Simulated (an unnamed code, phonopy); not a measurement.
## Be2C: static energy against volume, fitted and tested on a withheld row

The database entry behind the starting cell differs from later determinations by our own check (0.1 to 0.3 % short, probably kX units), so it need not match the best structure at ambient conditions.

System: Be2C, 2 Be and 1 C in the cell, space group Fm-3m. From the study “Be2C (Fm-3m): phonons against volume”.

Method: DFT LDA, scalar-relativistic, plane waves, PAW (unnamed code). Settings shared by all rows: cutoff 420 eV.

Computed values, one withheld:

```
volume (Å³/atom)  static energy (meV/atom)
          6.2856                      4.14
          6.3828                      1.01
            6.48                      0.00
          6.5772                      0.97
          6.6744                         ?
           6.804                     10.17
```

**Question.** Fit the rows given and predict the static energy at volume = 6.6744 Å³/atom.

**Law.** Energy against volume follows the Birch–Murnaghan form, which is a polynomial in the Eulerian strain: second order (which fixes B′ at 4), a parabola in t = (V/6.5772)^(−2/3) − 1. In symbols, E = c0 + c1 t + c2 t², with static energy in meV/atom.

**Fit.** Least squares on 5 rows gives c0 = 0.97471, c1 = -194.579 and c2 = 9702.83.

```
volume (Å³/atom)          t  computed     fit  computed − fit
          6.2856   0.030694      4.14   4.143          -0.003
          6.3828   0.020203      1.01   1.004           0.006
            6.48  0.0099752      0.00  -0.001           0.001
          6.5772          0      0.97   0.975          -0.005
           6.804  -0.022348     10.17  10.169           0.001
```

The slope vanishes at t = 0.01003, so the minimum lies at V = 6.5772 × (1 + t)^(−3/2) = 6.48 Å³/atom. There B = V d²E/dV² = (4/9)(1 + t)² (d²E/dt²) / V = 218 GPa.

**Prediction.** At volume = 6.6744 Å³/atom, t = -0.0097325, so the law predicts 3.788 meV/atom. The computed value is 3.78 meV/atom, 0.008 below the prediction. The row lies between fitted rows, so this is an interpolation. The miss is 2 times the rms residual of the fit, 0.004.

Wall times in the study that this comes from, which may hold more runs than are used here (unnamed code, LDA, Be2C, 3 atoms, cutoff 420 eV), all on 4 threads of Arm Neoverse V1, shared host:

| run | k-mesh | q-mesh | runs | wall time |
| --- | --- | --- | --- | --- |
| SCF | 8×8×8 | – | 1 | 0.3 s |
| cell relaxation | 8×8×8 | – | 1 | 0.95 s |
| cell relaxation | 12×12×12 | – | 2 | 0.81 to 1.4 s each |
| DFPT phonons | 12×12×12 | 4×4×4 | 6 | 52 to 60 s each |
| SCF | 12×12×12 | – | 5 | 0.41 to 0.99 s each |

[Logs are printed without paths, hosts, clocks, repeated set-up lines and the standing remarks that a program may print on its own settings, such as how far it seeks lower states.]

[Hosts, paths, dates, database ids (printed as entryN), source tags and the programs' standing remarks are cut or masked in the printed files.]

[A step with changed settings may run another functional than the one named; its input shows which.]
